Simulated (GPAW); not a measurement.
Records of electronic-structure calculations.

## Al2O3 (Corundum, R-3c): the Al K absorption edge

Symmetry: R-3c, No. 167, trigonal system. Conventional cell: a = 4.760 Å, b = 4.760 Å, c = 12.996 Å, α = 90.00°, β = 90.00°, γ = 120.00°. Al has 6 O at 1.85 to 1.97 Å nearest. Nearest to O lie 4 Al at 1.85 to 1.97 Å. Farther neighbours and most contacts between anions are not listed.

```yaml
method: X-ray absorption from dipole matrix elements to empty bands, plane-wave PAW PBE (and 1 further level or step)
program: GPAW 26.7.0
settings_of_one_run: absorber element Al, edge K, core hole FCH, cutoff 500 eV, 5×5×5 k-mesh, smearing width 0.02 eV, charge keyword 0 e, hole distance 4.76 Å, k mesh spectrum 7×7×7, empty bands 54, core width tabulated 0.42 eV
cost: 5 runs, 27 min in all on 1 thread of Arm Neoverse V2, shared host (the runs of this entry)
notes: The holes are only 4.8 Å apart, so the shape is probably not converged with cell size; no larger cell was run here. The mesh is coarse (0.26 Å⁻¹ between points), so small maxima may be mesh ripples. The structure is a published determination, not relaxed.
absorber_and_edge: Al K, atom 1 of the ground-state input (counted from 1)
surroundings: 3 O at 1.85 Å and 3 O at 1.97 Å (distorted octahedral, site symmetry 3)
highest_intensity_below_16_ev: 4.2 eV above the zero, height 3.41
photon_energy_of_the_zero_with_the_added_terms: 1560.6 eV (raw 1574.6 eV; uncertain by a few eV)
```

The Al K edge of atom 1, with 3 O at 1.85 Å and 3 O at 1.97 Å (distorted octahedral, site symmetry 3), has its highest intensity of the first 16 eV at 4.2 eV above the zero, near 1565 eV in photon energy (uncertain by a few eV), 3.4 times the mean level of the first 20 eV (Gaussian full width 0.9 eV up to 4 eV, rising linearly to 3.5 eV at 25 eV). The neutral-cell energy lies +1.5 eV from the charged-cell zero, a gap made of the charged-cell error and of where the added electron settles.

[Logs are printed without paths, hosts, clocks, repeated set-up lines and the standing remarks that a program may print on its own settings, such as how far it seeks lower states.]

[Hosts, paths, dates, database ids (printed as entryN), source tags and the programs' standing remarks are cut or masked in the printed files.]

[Lists of maxima count a maximum above −3 eV only where it reaches 4 % of the highest in the window and stands out from its surroundings by 2 % of it (1.5 % where it reaches 55 %); shoulders and weaker maxima are passed over, and of the rest the first, up to two pre-edge ones and the few strongest are named.]
